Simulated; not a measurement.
**Preparing CdBr2 (R-3m) as a host crystal**

Aim: the runs on the perfect crystal CdBr2 (R-3m) that a defect calculation needs first.

Main program and level: unnamed code; plane-wave PAW DFT, PBEsol; relaxation of the defect-free supercell from random displacements, a test of the host's stability.

### 1. Set-up

The structure is trigonal, space group R-3m (No. 166). The conventional cell has a = 3.973 Å, b = 3.973 Å, c = 19.495 Å, α = 90.00°, β = 90.00°, γ = 120.00°. Nearest to Cd lie 6 Br at 2.77 Å. Br has 3 Cd at 2.77 Å nearest. Farther neighbours and most contacts between anions are not listed.

### 2. Defect free supercell relaxed from displaced atoms

The input displaces the atoms at random before the relaxation, so that it can leave a symmetric saddle if there is one.

The input, pristine.rattled/input.yaml:

```yaml
crystal:
  lattice:
    - [3.9732805162, 2.2939745422, 12.9969264762]
    - [-3.9732805162, 2.2939745422, 12.9969264762]
    - [0.0, -4.5879491846, 12.9969264586]
  atoms:
    - { symbol: Cd, position: [0.0, 0.0, 0.0] }
    - { symbol: Br, position: [0.3731256668, 0.3731256668, 0.3731256668] }
    - { symbol: Br, position: [0.1268743332, 0.1268743332, 0.1268743332] }
    - { symbol: Cd, position: [0.0, 0.0, 0.5] }
    - { symbol: Br, position: [0.3731256668, 0.3731256668, 0.8731256668] }
    - { symbol: Br, position: [0.1268743332, 0.1268743332, 0.6268743332] }
    - { symbol: Cd, position: [0.0, 0.5, 0.0] }
    - { symbol: Br, position: [0.3731256668, 0.8731256668, 0.3731256668] }
    - { symbol: Br, position: [0.1268743332, 0.6268743332, 0.1268743332] }
    - { symbol: Cd, position: [0.0, 0.5, 0.5] }
    - { symbol: Br, position: [0.3731256668, 0.8731256668, 0.8731256668] }
    - { symbol: Br, position: [0.1268743332, 0.6268743332, 0.6268743332] }
    - { symbol: Cd, position: [0.5, 0.0, 0.0] }
    - { symbol: Br, position: [0.8731256668, 0.3731256668, 0.3731256668] }
    - { symbol: Br, position: [0.6268743332, 0.1268743332, 0.1268743332] }
    - { symbol: Cd, position: [0.5, 0.0, 0.5] }
    - { symbol: Br, position: [0.8731256668, 0.3731256668, 0.8731256668] }
    - { symbol: Br, position: [0.6268743332, 0.1268743332, 0.6268743332] }
    - { symbol: Cd, position: [0.5, 0.5, 0.0] }
    - { symbol: Br, position: [0.8731256668, 0.8731256668, 0.3731256668] }
    - { symbol: Br, position: [0.6268743332, 0.6268743332, 0.1268743332] }
    - { symbol: Cd, position: [0.5, 0.5, 0.5] }
    - { symbol: Br, position: [0.8731256668, 0.8731256668, 0.8731256668] }
    - { symbol: Br, position: [0.6268743332, 0.6268743332, 0.6268743332] }
basis:
  ecutwfc: 420
  xc_grid: 2
hamiltonian:
  xc: pbesol
kpoints:
  mp_grid: { grid: [1, 1, 1] }
scf:
  occupations: { method: fermi_dirac, width: 0.01 }
  max_iter: 100
  lower_state_search: "off"
output:
  forces: true
relax:
  f_tol: 0.015
  max_steps: 120
  random_displacement: { amplitude: 0.06, seed: 61 }
checkpoint:
  write: "../pristine.rattled.run"
  compress: false
  write_wavefunctions: false
  write_every: 100000
```

Run with:

```console
$ dft run input.yaml --threads 8 --pin off --max-ram 15073MiB --backend cpu --events-out ev --progress --plain --runs-dir out
```

Numbers of over 12 decimals in the logs are rounded to 6 here.

Log:

```text
[... repeated set-up lines and file paths are left out, and long positions are rounded to six places ...]
basis.fft_grid_basis auto: the FFT boxes are laid along the combinations [[1, 0, -1], [0, 1, -1], [0, 0, 1]] of the cell's own vectors, 7.947, 7.947 and 13.783 Å long. The dense box has 54×54×96 points. [...]
Engine: dft, aarch64-unknown-linux-gnu
Pseudopotentials: kind: paw
Pseudopotential: Cd, paw, valence charge 20, recommended cutoff 420 eV (normal), Cd.paw
Pseudopotential: Br, paw, valence charge 7, recommended cutoff 420 eV (normal), Br.paw
Functional definition: PBEsol
  exchange = pbesol_x
  correlation = pbesol_c
Crystal: 24 atoms, lattice volume = 710.771 Å³
Basis set: ecut = 420 eV, 13825 PW (Γ), FFT grids on a1−a3, a2−a3, a3, exchange–correlation on 108×108×192 points (8 copies of the dense FFT grid, shifted against one another)
Bands: 164, of which v1, the nominal top of the filled ones, is band 136 counted from 1 (135 counted from 0)
Symmetry: 1 space group operations
k-points: 1
Non-local potential: Cd, projectors of the file, l = 0: 3, l = 1: 2, l = 2: 2, l = 3: 1
Non-local potential: Br, projectors of the file, l = 0: 2, l = 1: 2, l = 2: 2
PAW form: soft (Blöchl's): semilocal exchange-correlation on the pseudo side does not see the compensation charge
PAW frozen core: Cd, regenerated for the run's functional, and the local potential with it (the file was generated under x = pbe(κ = 0.804, μ = 0.219515), c = pbe(β = 0.066725))
PAW frozen core: Br, regenerated for the run's functional, and the local potential with it (the file was generated under x = pbe(κ = 0.804, μ = 0.219515), c = pbe(β = 0.066725))
PAW one-centre angular grid: Cd, 590 points (default); XC on 64 Gauss nodes
PAW one-centre angular grid: Br, 110 points (default); XC on 64 Gauss nodes
Initial density: superposition of atomic densities (neutral atoms: chi_scale 0, normalization atom), corrected by the library's trained network
Initial wavefunctions: pseudopotential atomic-orbital guess
Functional: x = pbesol(κ = 0.804, μ = 0.123457), c = pbesol(β = 0.046)
SCF iter   1: F=—  HF=-109270.839571 eV  |F-HF|=—  |Δ(HF+E_count)|=         —  Δρ=5.17e-3  dr2=2.23e-1  ethr=1.77e-3  ⟨swp⟩=8.0  Hψ=672  notcnv=0  defer=15
preconditioner: auto → Resta (q_TF=auto, 2.325 Å⁻¹)  ε∞=4.1  [insulator: Δε(μ)=2.748 eV  Ē_g=11.447 eV  σ=0.010 eV  W_gap=1.00  n_scr=140 (ndim 8)  ℏωp=20.1 eV  f_vac=0.125  D(μ)=0.00/eV (n_scr^D=0)  ε∞_Penn≈4.1]
SCF iter   2: F=—  HF=-109270.790314 eV  |F-HF|=—  |Δ(HF+E_count)|=   4.93e-2  Δρ=2.25e-3  dr2=4.75e-2  ethr=8.19e-5  ⟨swp⟩=2.0  Hψ=288  notcnv=0  defer=20
SCF iter   3: F=—  HF=-109270.788665 eV  |F-HF|=—  |Δ(HF+E_count)|=   1.65e-3  Δρ=7.34e-4  dr2=6.76e-3  ethr=1.75e-5  ⟨swp⟩=2.0  Hψ=253  notcnv=0  defer=20
SCF iter   4: F=—  HF=-109270.792142 eV  |F-HF|=—  |Δ(HF+E_count)|=   3.48e-3  Δρ=2.24e-4  dr2=5.70e-4  ethr=2.49e-6  ⟨swp⟩=3.0  Hψ=256  notcnv=0  defer=20
SCF iter   5: F=—  HF=-109270.793920 eV  |F-HF|=—  |Δ(HF+E_count)|=   1.78e-3  Δρ=8.16e-5  dr2=5.21e-5  ethr=2.10e-7  ⟨swp⟩=2.0  Hψ=256  notcnv=0  defer=20
SCF iter   6: F=—  HF=-109270.794052 eV  |F-HF|=—  |Δ(HF+E_count)|=   1.32e-4  Δρ=1.68e-5  dr2=3.49e-6  ethr=2.07e-9  ⟨swp⟩=3.0  Hψ=683  notcnv=0
SCF iter   7: F=-109270.794068 eV  HF=-109270.794067 eV  |F-HF|=9.88e-7  |Δ(HF+E_count)|=   1.46e-5  Δρ=7.24e-6  dr2=4.51e-7  ethr=1.28e-9  ⟨swp⟩=2.0  Hψ=536  notcnv=0
SCF 1 converged in 7 iterations: F = -109270.794068 eV  dr2 = 4.51e-7
  greatest PAW one-centre occupation: 1.000 electrons in one spin orbital (limit 2), on the Cd atom at site 18 (counted from 0), in its partial waves of l = 0
relax step   1: F+E_penalty+E_count = -109270.79406774 eV  Δ(F+E_penalty+E_count) = +0.000e0 eV  max|allowed force component| = 4.455e-1 eV/Å  Δτ_max = 0.0000 Å  (7 SCF iters, dr2 threshold 5.63e-6 eV, accepted)
[... the SCF cycles and remarks between the steps are left out from here to the last step ...]
relax step   2: F+E_penalty+E_count = -109270.87186242 eV  Δ(F+E_penalty+E_count) = -7.779e-2 eV  max|allowed force component| = 2.469e-1 eV/Å  Δτ_max = 0.1122 Å  (6 SCF iters, dr2 threshold 1.24e-5 eV, accepted)
relax step   3: F+E_penalty+E_count = -109270.95530661 eV  Δ(F+E_penalty+E_count) = -8.344e-2 eV  max|allowed force component| = 1.060e-2 eV/Å  Δτ_max = 0.0883 Å  (6 SCF iters, dr2 threshold 3.81e-6 eV, accepted)
iter 1 solved again at ethr=8.43e-10 eV; its pass at ethr=3.10e-3 eV (dr2=2.29e-6 eV) is discarded
SCF iter   1: F=—  HF=-109270.955252 eV  |F-HF|=—  |Δ(HF+E_count)|=         —  Δρ=1.76e-5  dr2=2.30e-6  ethr=8.43e-10  ⟨swp⟩=1.0  Hψ=406  notcnv=0  defer=20
SCF iter   2: F=—  HF=-109270.955307 eV  |F-HF|=—  |Δ(HF+E_count)|=   5.47e-5  Δρ=6.04e-6  dr2=6.16e-7  ethr=8.43e-10  ⟨swp⟩=2.0  Hψ=252  notcnv=0  defer=20
SCF iter   3: F=—  HF=-109270.955307 eV  |F-HF|=—  |Δ(HF+E_count)|=   5.24e-7  Δρ=3.26e-6  dr2=2.31e-7  ethr=2.27e-10  ⟨swp⟩=2.0  Hψ=174  notcnv=0  defer=20
SCF iter   4: F=-109270.955308 eV  HF=-109270.955308 eV  |F-HF|=4.19e-9  |Δ(HF+E_count)|=   3.24e-7  Δρ=6.95e-7  dr2=4.12e-9  ethr=3.68e-11  ⟨swp⟩=5.0  Hψ=497  notcnv=0
SCF 4 converged in 4 iterations: F = -109270.955308 eV  dr2 = 4.12e-9
relax step   4: F+E_penalty+E_count = -109270.95530763 eV  Δ(F+E_penalty+E_count) = -1.026e-6 eV  max|allowed force component| = 1.065e-2 eV/Å  Δτ_max = 0.0000 Å  (4 SCF iters, accepted)
SCF converged after 4 iterations
Free energy (F): -109270.955308 eV
Harris-Foulkes:  -109270.955308 eV  (|F-HF|=4.19e-9)
Internal energy: -109270.955308 eV  (E = F + TS)
E sigma→0 (E₀):  -109270.955308 eV
Fermi energy:    5.335219 eV
--- Per-component energies (eV) ---
  E_band       = -4625.764801
  E_kinetic    = 6191.944032
  E_local      = -43095.889876  (includes V_loc(G=0)·N_el)
  E_nonlocal   = 1438.286147
  E_hartree    = 19395.496984
  E_xc         = -5587.068507
  E_vxc        = -3427.433943  (∫ρ·V_xc dr)
  E_paw        = -67369.371115  (= ΣΔE_a)
  E_vpaw       = -4523.663226  (= ΣTr[D̂ρ^β])
  E_aug_tail   = 0.000094  (compensation charges beyond the density's cutoff)
  E_ewald      = -20248.565070
  E_core_change = 4.212003  (= ΣΔE_core)
  E_smearing   = -0.000000  (= −TS)
  E_closure    = 0.000000  (closes the sum)
  Σ components = -109270.955308   (vs F -109270.955308, Δ=0.00e0)
--- Forces (eV/Å), atoms counted from 1 ---
  atom   1  Cd    -0.00283219     0.00105843    -0.00099713
  atom   2  Br     0.00703609     0.00559251    -0.00215333
  atom   3  Br     0.00003059    -0.00360097     0.00825060
  atom   4  Cd    -0.00205126     0.00034333     0.00114798
  atom   5  Br    -0.00455369    -0.00269855    -0.00186018
  atom   6  Br     0.00236762    -0.00681509     0.00556645
  atom   7  Cd     0.00167221    -0.00099122    -0.00607767
  atom   8  Br    -0.00351791     0.00125249    -0.01064590
  atom   9  Br     0.00353740     0.00532861     0.00975439
  atom  10  Cd    -0.00101205     0.00101833    -0.00387618
  atom  11  Br     0.00766983     0.00066970    -0.00005294
  atom  12  Br    -0.00231876     0.00158801     0.00845172
  atom  13  Cd    -0.00031664     0.00279854     0.00463792
  atom  14  Br     0.00380963     0.00667028    -0.00587049
  atom  15  Br    -0.00205837     0.00144216     0.00653443
  atom  16  Cd    -0.00386343     0.00040836    -0.00356211
  atom  17  Br     0.00470709    -0.00407067    -0.00478752
  atom  18  Br    -0.00179248    -0.00236429     0.00630747
  atom  19  Cd     0.00004612    -0.00236671    -0.00274337
  atom  20  Br     0.00556965     0.00381046    -0.00643349
  atom  21  Br    -0.00868761    -0.00019519     0.00134473
  atom  22  Cd     0.00290286    -0.00545414     0.00300584
  atom  23  Br    -0.00025913    -0.00237525    -0.00847231
  atom  24  Br    -0.00609252    -0.00104940     0.00253451
  max |Σ_I F_I| component: 6.92e-6 eV/Å
--- Relaxed structure (4 steps of the walk, 4 accepted, 0 SCFs on fresh bases) ---
  F+E_penalty+E_count = -109270.95530763 eV   max|allowed force component| = 1.065e-2 eV/Å
  atoms:
    - { symbol: Cd, position: [-0.005494, 0.004246, 0.001023] }
    - { symbol: Br, position: [0.366846, 0.379219, 0.372920] }
    - { symbol: Br, position: [0.133268, 0.126762, 0.120996] }
    - { symbol: Cd, position: [0.005427, -0.003186, 0.497568] }
    - { symbol: Br, position: [0.381986, 0.369656, 0.867003] }
    - { symbol: Br, position: [0.123057, 0.131899, 0.626165] }
    - { symbol: Cd, position: [0.005802, 0.496994, -0.002300] }
    - { symbol: Br, position: [0.375328, 0.872520, 0.370950] }
    - { symbol: Br, position: [0.120594, 0.632938, 0.127305] }
    - { symbol: Cd, position: [-0.005150, 0.504330, 0.501074] }
    - { symbol: Br, position: [0.367463, 0.877896, 0.873232] }
    - { symbol: Br, position: [0.131582, 0.624100, 0.625236] }
    - { symbol: Cd, position: [0.505617, -0.003541, -0.002456] }
    - { symbol: Br, position: [0.878395, 0.369603, 0.370843] }
    - { symbol: Br, position: [0.621333, 0.130403, 0.129212] }
    - { symbol: Cd, position: [0.495061, 0.003968, 0.501046] }
    - { symbol: Br, position: [0.868073, 0.375696, 0.875144] }
    - { symbol: Br, position: [0.635644, 0.120928, 0.624090] }
    - { symbol: Cd, position: [0.494477, 0.504136, 0.001296] }
    - { symbol: Br, position: [0.866680, 0.877140, 0.375327] }
    - { symbol: Br, position: [0.630199, 0.623145, 0.127657] }
    - { symbol: Cd, position: [0.505212, 0.497017, 0.497326] }
    - { symbol: Br, position: [0.877781, 0.867476, 0.873838] }
    - { symbol: Br, position: [0.622885, 0.628866, 0.629490] }
```

It took 9 s on 8 threads of Arm Neoverse N1, shared host; peak memory 0.74 GiB; 54 s of CPU time.

Step by step:

```
step  energy less that of the first step (eV)  largest force component (eV/Å)
   1                                   0.0000                          0.4455
   2                                  -0.0778                          0.2469
   3                                  -0.1612                          0.0106
   4                                  -0.1612                          0.0106
```

The atoms that moved most (Å, from the sites as typed, ahead of the random displacement, the mean shift of all atoms taken out):

| atom | dx | dy | dz | length |
| --- | --- | --- | --- | --- |
| Br5 | 0.051 | 0.036 | -0.009 | 0.063 |
| Br18 | 0.060 | 0.015 | 0.001 | 0.062 |
| Br9 | -0.047 | -0.007 | 0.004 | 0.048 |
| Br2 | -0.047 | -0.004 | -0.004 | 0.048 |
| Br3 | 0.028 | 0.037 | 0.006 | 0.046 |
| Br20 | -0.040 | -0.020 | -0.002 | 0.045 |
| Br23 | 0.043 | -0.010 | -0.003 | 0.044 |
| Br11 | -0.040 | -0.007 | -0.009 | 0.041 |

Final coordinates:

```xyz
24
Lattice="3.9733 2.2940 12.9969 -3.9733 2.2940 12.9969 0.0000 -4.5879 12.9969" Properties=species:S:1:pos:R:3 pbc="T T T"
Cd   -0.0387   -0.0076   -0.0029
Br   -0.0492    0.0005   14.5434
Br    0.0258    0.0414    4.9522
Cd    0.0342   -2.2777    6.4960
Br    0.0490   -2.2535   21.0374
Br   -0.0351   -2.2880   11.4519
Cd   -1.9516    1.1640    6.5049
Br   -1.9755    1.1606   21.0394
Br   -2.0357    1.1445   11.4482
Cd   -2.0243   -1.1538   13.0002
Br   -2.0281   -1.1495   27.5352
Br   -1.9569   -1.1350   17.9477
Cd    2.0230    1.1630    6.4935
Br    2.0216    1.1615   21.0400
Br    1.9506    1.1316   11.4496
Cd    1.9512   -1.1540   12.9979
Br    1.9564   -1.1619   27.5394
Br    2.0451   -1.1277   17.9444
Cd   -0.0384    2.2848   12.9958
Br   -0.0416    2.2783   27.5424
Br    0.0280    2.2895   17.9488
Cd    0.0326    0.0174   19.4896
Br    0.0409   -0.0055   34.0402
Br   -0.0238   -0.0166   24.4503
```

The relaxation ends 6.7 meV an atom lower than the displaced start, with a largest force component of 0.011 eV/Å.

### 3. What came out

| Item | Value |
| --- | --- |
| symmetric supercell less the displaced and relaxed one | -0.001 eV |

In words: The energy fell by 0.161 eV from the randomly displaced start; against the sites as typed, Br5 ends farthest off, by 0.06 Å, once the mean shift is taken out. The displaced cell ends within 0.01 eV of the symmetric one, so no lower structure shows in this supercell. All at zero temperature.

[Logs are printed without paths, hosts, clocks, repeated set-up lines and the standing remarks that a program may print on its own settings, such as how far it seeks lower states.]

[Hosts, paths, dates, database ids (printed as entryN), source tags and the programs' standing remarks are cut or masked in the printed files.]

[Runs of the host that timed out are not shown.]

[For some hosts the program warned that the k-mesh of the response run may be too coarse for force constants and the static dielectric constant; such warnings are not always shown.]
